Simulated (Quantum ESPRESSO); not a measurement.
# BaF2 (Frankdicksonite): modes at Γ and the response to a field

Which modes does BaF2 (Frankdicksonite) have at the zone centre?

Main program and level: Quantum ESPRESSO 7.5; DFT PBE, scalar-relativistic, plane waves, PseudoDojo norm-conserving pseudopotentials.

## 1. Starting point

Symmetry: Fm-3m, No. 225, cubic system. The conventional cell has a = 6.200 Å, b = 6.200 Å, c = 6.200 Å, α = 90.00°, β = 90.00°, γ = 90.00°. Nearest to Ba lie 8 F at 2.68 Å. Nearest to F lie 4 Ba at 2.68 Å. Farther neighbours and most contacts between anions are not listed.

## 2. A probe with smearing

Before anything dear is run, a loose run with smearing shows whether this is a metal and how far the cell is from rest.

Input file probe.in:

```
&CONTROL
  calculation = 'scf'
  prefix      = 'x'
  outdir      = './tmp'
  pseudo_dir  = './pseudo'
  tprnfor     = .true.
  tstress     = .true.
  verbosity   = 'high'
/
&SYSTEM
  ibrav       = 0
  nat         = 3
  ntyp        = 2
  ecutwfc     = 92.0
  occupations = 'smearing'
  smearing    = 'gaussian'
  degauss     = 0.01
/
&ELECTRONS
  conv_thr         = 1.0d-07
  mixing_beta      = 0.7
  electron_maxstep = 100
/
ATOMIC_SPECIES
 Ba    137.3270  Ba.upf
 F      18.9984  F.upf
CELL_PARAMETERS angstrom
    -3.100050000    0.000000000    3.100050000
     0.000000000    3.100050000    3.100050000
    -3.100050000    3.100050000    0.000000000
ATOMIC_POSITIONS crystal
 Ba     0.000000000   0.000000000   0.000000000
 F      0.750000000   0.750000000   0.750000000
 F      0.250000000   0.250000000   0.250000000
K_POINTS automatic
 6 6 6 0 0 0
```

Launch:

```bash
> OMP_NUM_THREADS=1 mpirun -n 4 pw.x -nk 4 -in probe.in > probe.out
```

Log:

```text
[banners, grids, parts of the stress and lines that vanish by symmetry left out]
Program PWSCF v.7.5
     Message from routine setup:
     using ibrav=0 with symmetry is DISCOURAGED, use correct ibrav instead
[...]
kinetic-energy cutoff     =      92.0000  Ry
     charge density cutoff     =     368.0000  Ry
     scf convergence threshold =      1.0E-07
[...]
Exchange-correlation= PBE
                           (   1   4   3   4   0   0   0)
[...]
48 Sym. Ops., with inversion, found
[...]
(     0          1          0      )
                  (     0          0          1      )
[...]
(  0.0000000  1.0000000  0.0000000 )
                  ( -0.0000000 -0.0000000  1.0000000 )
[...]
(     1          0         -1      )
                  (     0          0         -1      )
[...]
(     0          1         -1      )
                  (     0          1          0      )
[...]
( -1.0000000  0.0000000  0.0000000 )
                  (  0.0000000  1.0000000 -0.0000000 )
[...]
number of k points=    16  Gaussian smearing, width (Ry)=  0.0100
[...]
End of self-consistent calculation
[...]
the Fermi energy is     7.1271 ev
!    total energy              =    -155.31491346 Ry
[...]
convergence has been achieved in   8 iterations
[...]
atom    1 type  1   force =    -0.00000000   -0.00000000   -0.00000000
     atom    2 type  2   force =     0.00000000    0.00000000   -0.00000000
     atom    3 type  2   force =     0.00000000    0.00000000    0.00000000
[...]
Total force =     0.000000     Total SCF correction =     0.000000
[...]
total   stress  (Ry/bohr**3)                   (kbar)     P=       16.76
[...]
XML data file, charge density, pseudopotentials, collected wavefunctions

   JOB DONE.
```

Elapsed: 7.8 s, on 4 MPI ranks of Arm Neoverse V2, shared host; 31 s of CPU time.

Numbers from this step:

| Item | Value |
| --- | --- |
| volume per atom | 19.86 Å³ |
| pressure | 1.676 GPa |
| gap on the k-mesh | 6.829 eV |

A gap of 6.8 eV opens on this mesh, so the crystal is taken as an insulator; the start stands at 1.7 GPa.

## 3. Relaxation

The relaxation runs at a cutoff a fifth above that of the response, since stress converges more slowly with the basis than frequencies do. Forces and stress are brought to rest with tight thresholds.

Input file relax.in:

```
&CONTROL
  calculation   = 'vc-relax'
  prefix        = 'x'
  outdir        = './tmp'
  pseudo_dir    = './pseudo'
  tprnfor       = .true.
  tstress       = .true.
  forc_conv_thr = 2.0d-05
  etot_conv_thr = 1.0d-07
  nstep         = 40
/
&SYSTEM
  ibrav       = 0
  nat         = 3
  ntyp        = 2
  ecutwfc     = 110
  occupations = 'fixed'
  nbnd        = 14
/
&ELECTRONS
  conv_thr         = 1.0d-11
  mixing_beta      = 0.7
  electron_maxstep = 100
/
&IONS
/
&CELL
  press_conv_thr = 0.2
/
ATOMIC_SPECIES
 Ba    137.3270  Ba.upf
 F      18.9984  F.upf
CELL_PARAMETERS angstrom
    -3.100050000    0.000000000    3.100050000
     0.000000000    3.100050000    3.100050000
    -3.100050000    3.100050000    0.000000000
ATOMIC_POSITIONS crystal
 Ba     0.000000000   0.000000000   0.000000000
 F      0.750000000   0.750000000   0.750000000
 F      0.250000000   0.250000000   0.250000000
K_POINTS automatic
 6 6 6 0 0 0
```

Launch:

```bash
> OMP_NUM_THREADS=1 mpirun -n 4 pw.x -nk 4 -in relax.in > relax.out
```

Log:

```text
[banners, grids, parts of the stress and lines that vanish by symmetry left out]
[banner, memory and clock lines left out]
Program PWSCF v.7.5

[...]
kinetic-energy cutoff     =     110.0000  Ry
     charge density cutoff     =     440.0000  Ry
     scf convergence threshold =      1.0E-11
[...]
energy convergence thresh.=      1.0E-07
     force convergence thresh. =      2.0E-05
     press convergence thresh. =      2.0E-01
     Exchange-correlation= PBE
                           (   1   4   3   4   0   0   0)
[...]
48 Sym. Ops., with inversion, found
[...]
number of k points=    16
[...]
End of self-consistent calculation
[...]
highest occupied, lowest unoccupied level (ev):     3.1952   10.0241
!    total energy              =    -155.31495532 Ry
[...]
convergence has been achieved in  12 iterations
[...]
atom    1 type  1   force =    -0.00000000   -0.00000000   -0.00000000
     atom    2 type  2   force =     0.00000000    0.00000000    0.00000000
     atom    3 type  2   force =     0.00000000   -0.00000000    0.00000000
     Total force =     0.000000     Total SCF correction =     0.000000
[...]
total   stress  (Ry/bohr**3)                   (kbar)     P=       16.68
[...]
number of bfgs steps    =   0
[...]
CELL_PARAMETERS (angstrom)
[...]
ATOMIC_POSITIONS (crystal)
Ba               0.0000000000       -0.0000000000        0.0000000000
F                0.7500000000        0.7500000000        0.7500000000
F                0.2500000000        0.2500000000        0.2500000000
[...]
New effective cutoffs (rho, wfc):  436.95  109.36
[...]
End of self-consistent calculation
[...]
highest occupied, lowest unoccupied level (ev):     3.1179    9.9075
!    total energy              =    -155.31528404 Ry
[...]
convergence has been achieved in   6 iterations
[...]
atom    1 type  1   force =    -0.00000000    0.00000000   -0.00000000
     atom    2 type  2   force =    -0.00000000    0.00000000   -0.00000000
     atom    3 type  2   force =     0.00000000   -0.00000000    0.00000000
     Total force =     0.000000     Total SCF correction =     0.000000
[...]
total   stress  (Ry/bohr**3)                   (kbar)     P=       11.56
[...]
number of bfgs steps    =   1
[...]
CELL_PARAMETERS (angstrom)
[...]
ATOMIC_POSITIONS (crystal)
Ba               0.0000000000       -0.0000000000        0.0000000000
[...]
New effective cutoffs (rho, wfc):  434.24  108.69
[...]
End of self-consistent calculation
[...]
highest occupied, lowest unoccupied level (ev):     3.0342    9.7808
!    total energy              =    -155.31551213 Ry
[...]
convergence has been achieved in   8 iterations
[...]
atom    1 type  1   force =     0.00000000    0.00000000    0.00000000
     atom    2 type  2   force =     0.00000000    0.00000000   -0.00000000
     atom    3 type  2   force =    -0.00000000    0.00000000   -0.00000000
     Total force =     0.000000     Total SCF correction =     0.000000
[...]
total   stress  (Ry/bohr**3)                   (kbar)     P=        6.17
[...]
number of bfgs steps    =   2
[...]
CELL_PARAMETERS (angstrom)
[...]
ATOMIC_POSITIONS (crystal)
[...]
New effective cutoffs (rho, wfc):  431.14  107.91
[...]
End of self-consistent calculation
[...]
highest occupied, lowest unoccupied level (ev):     2.9389    9.6359
!    total energy              =    -155.31560755 Ry
[...]
convergence has been achieved in   8 iterations
[...]
atom    1 type  1   force =    -0.00000000    0.00000000   -0.00000000
     atom    2 type  2   force =     0.00000000    0.00000000    0.00000000
     atom    3 type  2   force =    -0.00000000   -0.00000000   -0.00000000
     Total force =     0.000000     Total SCF correction =     0.000000
[...]
total   stress  (Ry/bohr**3)                   (kbar)     P=        0.23
[...]
number of bfgs steps    =   3
[...]
CELL_PARAMETERS (angstrom)
[...]
ATOMIC_POSITIONS (crystal)
[...]
New effective cutoffs (rho, wfc):  431.02  107.88
[...]
End of self-consistent calculation
[...]
highest occupied, lowest unoccupied level (ev):     2.9352    9.6304
!    total energy              =    -155.31560769 Ry
[...]
convergence has been achieved in   6 iterations
[...]
atom    1 type  1   force =    -0.00000000   -0.00000000    0.00000000
     atom    2 type  2   force =     0.00000000    0.00000000   -0.00000000
     atom    3 type  2   force =     0.00000000    0.00000000   -0.00000000
     Total force =     0.000000     Total SCF correction =     0.000000
[...]
total   stress  (Ry/bohr**3)                   (kbar)     P=        0.01
[...]
number of bfgs steps    =   4
[...]
small trust_radius: resetting bfgs history
[...]
CELL_PARAMETERS (angstrom)
[...]
ATOMIC_POSITIONS (crystal)
[...]
New effective cutoffs (rho, wfc):  431.02  107.88
[...]
End of self-consistent calculation
[...]
highest occupied, lowest unoccupied level (ev):     2.9352    9.6304
!    total energy              =    -155.31560769 Ry
[...]
convergence has been achieved in   3 iterations
[...]
atom    1 type  1   force =     0.00000000    0.00000000    0.00000000
     atom    2 type  2   force =    -0.00000000    0.00000000   -0.00000000
     atom    3 type  2   force =     0.00000000   -0.00000000    0.00000000
     Total force =     0.000000     Total SCF correction =     0.000000
[...]
total   stress  (Ry/bohr**3)                   (kbar)     P=        0.00
[...]
bfgs converged in   6 scf cycles and   5 bfgs steps
[...]
End of BFGS Geometry Optimization
     Final enthalpy           =    -155.3156076860 Ry
     File ./tmp/x.bfgs deleted, as requested
[...]
CELL_PARAMETERS (angstrom)
[...]
ATOMIC_POSITIONS (crystal)
[...]
F                0.7500000000        0.7500000000        0.7500000000
F                0.2500000000        0.2500000000        0.2500000000
[...]
Final scf calculation at the relaxed structure.
[...]
kinetic-energy cutoff     =     110.0000  Ry
     charge density cutoff     =     440.0000  Ry
     scf convergence threshold =      1.0E-13
[...]
press convergence thresh. =      2.0E-01
     Exchange-correlation= PBE
                           (   1   4   3   4   0   0   0)
[...]
48 Sym. Ops., with inversion, found
[...]
number of k points=    16
[...]
End of self-consistent calculation
[...]
highest occupied, lowest unoccupied level (ev):     2.9352    9.6304
!    total energy              =    -155.31560843 Ry
[...]
convergence has been achieved in  15 iterations
[...]
atom    1 type  1   force =     0.00000000    0.00000000    0.00000000
     atom    2 type  2   force =     0.00000000    0.00000000   -0.00000000
     atom    3 type  2   force =    -0.00000000    0.00000000   -0.00000000
     Total force =     0.000000     Total SCF correction =     0.000000
[...]
total   stress  (Ry/bohr**3)                   (kbar)     P=        0.01
[...]
XML data file, charge density, pseudopotentials, collected wavefunctions
```

The job ended after 48 s (4 MPI ranks).

The steps of the relaxation:

```csv
step,energy less that of the first step (eV),largest force (eV/Å),pressure (GPa),volume (Å³)
1,0.0000,0.0000,1.67,59.58
2,-0.0045,0.0000,1.16,60.09
3,-0.0076,0.0000,0.62,60.66
4,-0.0089,0.0000,0.02,61.31
5,-0.0089,0.0000,0.00,61.34
6,-0.0089,0.0000,0.00,61.34
7,-0.0089,0.0000,0.00,61.34
```

```csv
"conventional cell, symmetrised",before,after,change
a (Å),6.200,6.260,+1.0 %
b (Å),6.200,6.260,+1.0 %
c (Å),6.200,6.260,+1.0 %
volume (Å³/atom),19.86,20.45,+2.9 %
```

Final coordinates:

```xyz
3
Lattice="-3.1301 0.0000 3.1301 0.0000 3.1301 3.1301 -3.1301 3.1301 0.0000" Properties=species:S:1:pos:R:3 pbc="T T T"
Ba    0.0000    0.0000    0.0000
F    -4.6952    4.6952    4.6952
F    -1.5651    1.5651    1.5651
```

The last row of the table of steps is pw.x's closing run on a basis chosen anew for the final cell, so its energy can jump.

This step gave:

```
volume per atom   : 20.45 Å³
pressure          : 0.001 GPa
gap on the k-mesh : 6.695 eV
```

The volume changes by +2.9 % from the cell with which this run began.

## 4. Ground state

The response is built on this ground state, so it is converged far tighter than an energy would need. With a gap, occupations are fixed, which also allows the response to an electric field.

Input file scf.in:

```
&CONTROL
  calculation = 'scf'
  prefix      = 'x'
  outdir      = './tmp'
  pseudo_dir  = './pseudo'
  tprnfor     = .true.
  tstress     = .true.
/
&SYSTEM
  ibrav       = 0
  nat         = 3
  ntyp        = 2
  ecutwfc     = 92.0
  occupations = 'fixed'
  nbnd        = 14
/
&ELECTRONS
  conv_thr         = 1.0d-12
  mixing_beta      = 0.7
  electron_maxstep = 100
/
ATOMIC_SPECIES
 Ba    137.3270  Ba.upf
 F      18.9984  F.upf
CELL_PARAMETERS angstrom
    -3.130149604    0.000000000    3.130149604
     0.000000000    3.130149604    3.130149604
    -3.130149604    3.130149604    0.000000000
ATOMIC_POSITIONS crystal
 Ba     0.000000000   0.000000000   0.000000000
 F      0.750000000   0.750000000   0.750000000
 F      0.250000000   0.250000000   0.250000000
K_POINTS automatic
 8 8 8 0 0 0
```

Launch:

```bash
> OMP_NUM_THREADS=1 mpirun -n 4 pw.x -nk 4 -in scf.in > scf.out
```

Log:

```text
[banners, grids, parts of the stress and lines that vanish by symmetry left out]
[banner, memory and clock lines left out]
Program PWSCF v.7.5

[...]
kinetic-energy cutoff     =      92.0000  Ry
     charge density cutoff     =     368.0000  Ry
     scf convergence threshold =      1.0E-12
[...]
Exchange-correlation= PBE
                           (   1   4   3   4   0   0   0)
[...]
48 Sym. Ops., with inversion, found
[...]
number of k points=    29
[...]
End of self-consistent calculation
[...]
highest occupied, lowest unoccupied level (ev):     2.9454    9.6303
!    total energy              =    -155.31556594 Ry
[...]
convergence has been achieved in  13 iterations
[...]
atom    1 type  1   force =     0.00000000    0.00000000   -0.00000000
     atom    2 type  2   force =    -0.00000000   -0.00000000   -0.00000000
     atom    3 type  2   force =     0.00000000    0.00000000   -0.00000000
     Total force =     0.000000     Total SCF correction =     0.000000
[...]
total   stress  (Ry/bohr**3)                   (kbar)     P=       -0.05
[...]
XML data file, charge density, pseudopotentials, collected wavefunctions
```

Wall time 20 s (4 MPI ranks); 77 s of CPU time.

This step gave:

```
pressure          : -0.005 GPa
gap on the k-mesh : 6.685 eV
```

The cell stands at -0.005 GPa, close enough for phonons.

(Continued in part 2 of 5.)

[Host names and launcher messages were left out of these logs when they were recorded.]

[Logs are printed without paths, hosts, clocks, repeated set-up lines and the standing remarks that a program may print on its own settings, such as how far it seeks lower states.]

[Hosts, paths, dates, database ids (printed as entryN), source tags and the programs' standing remarks are cut or masked in the printed files.]
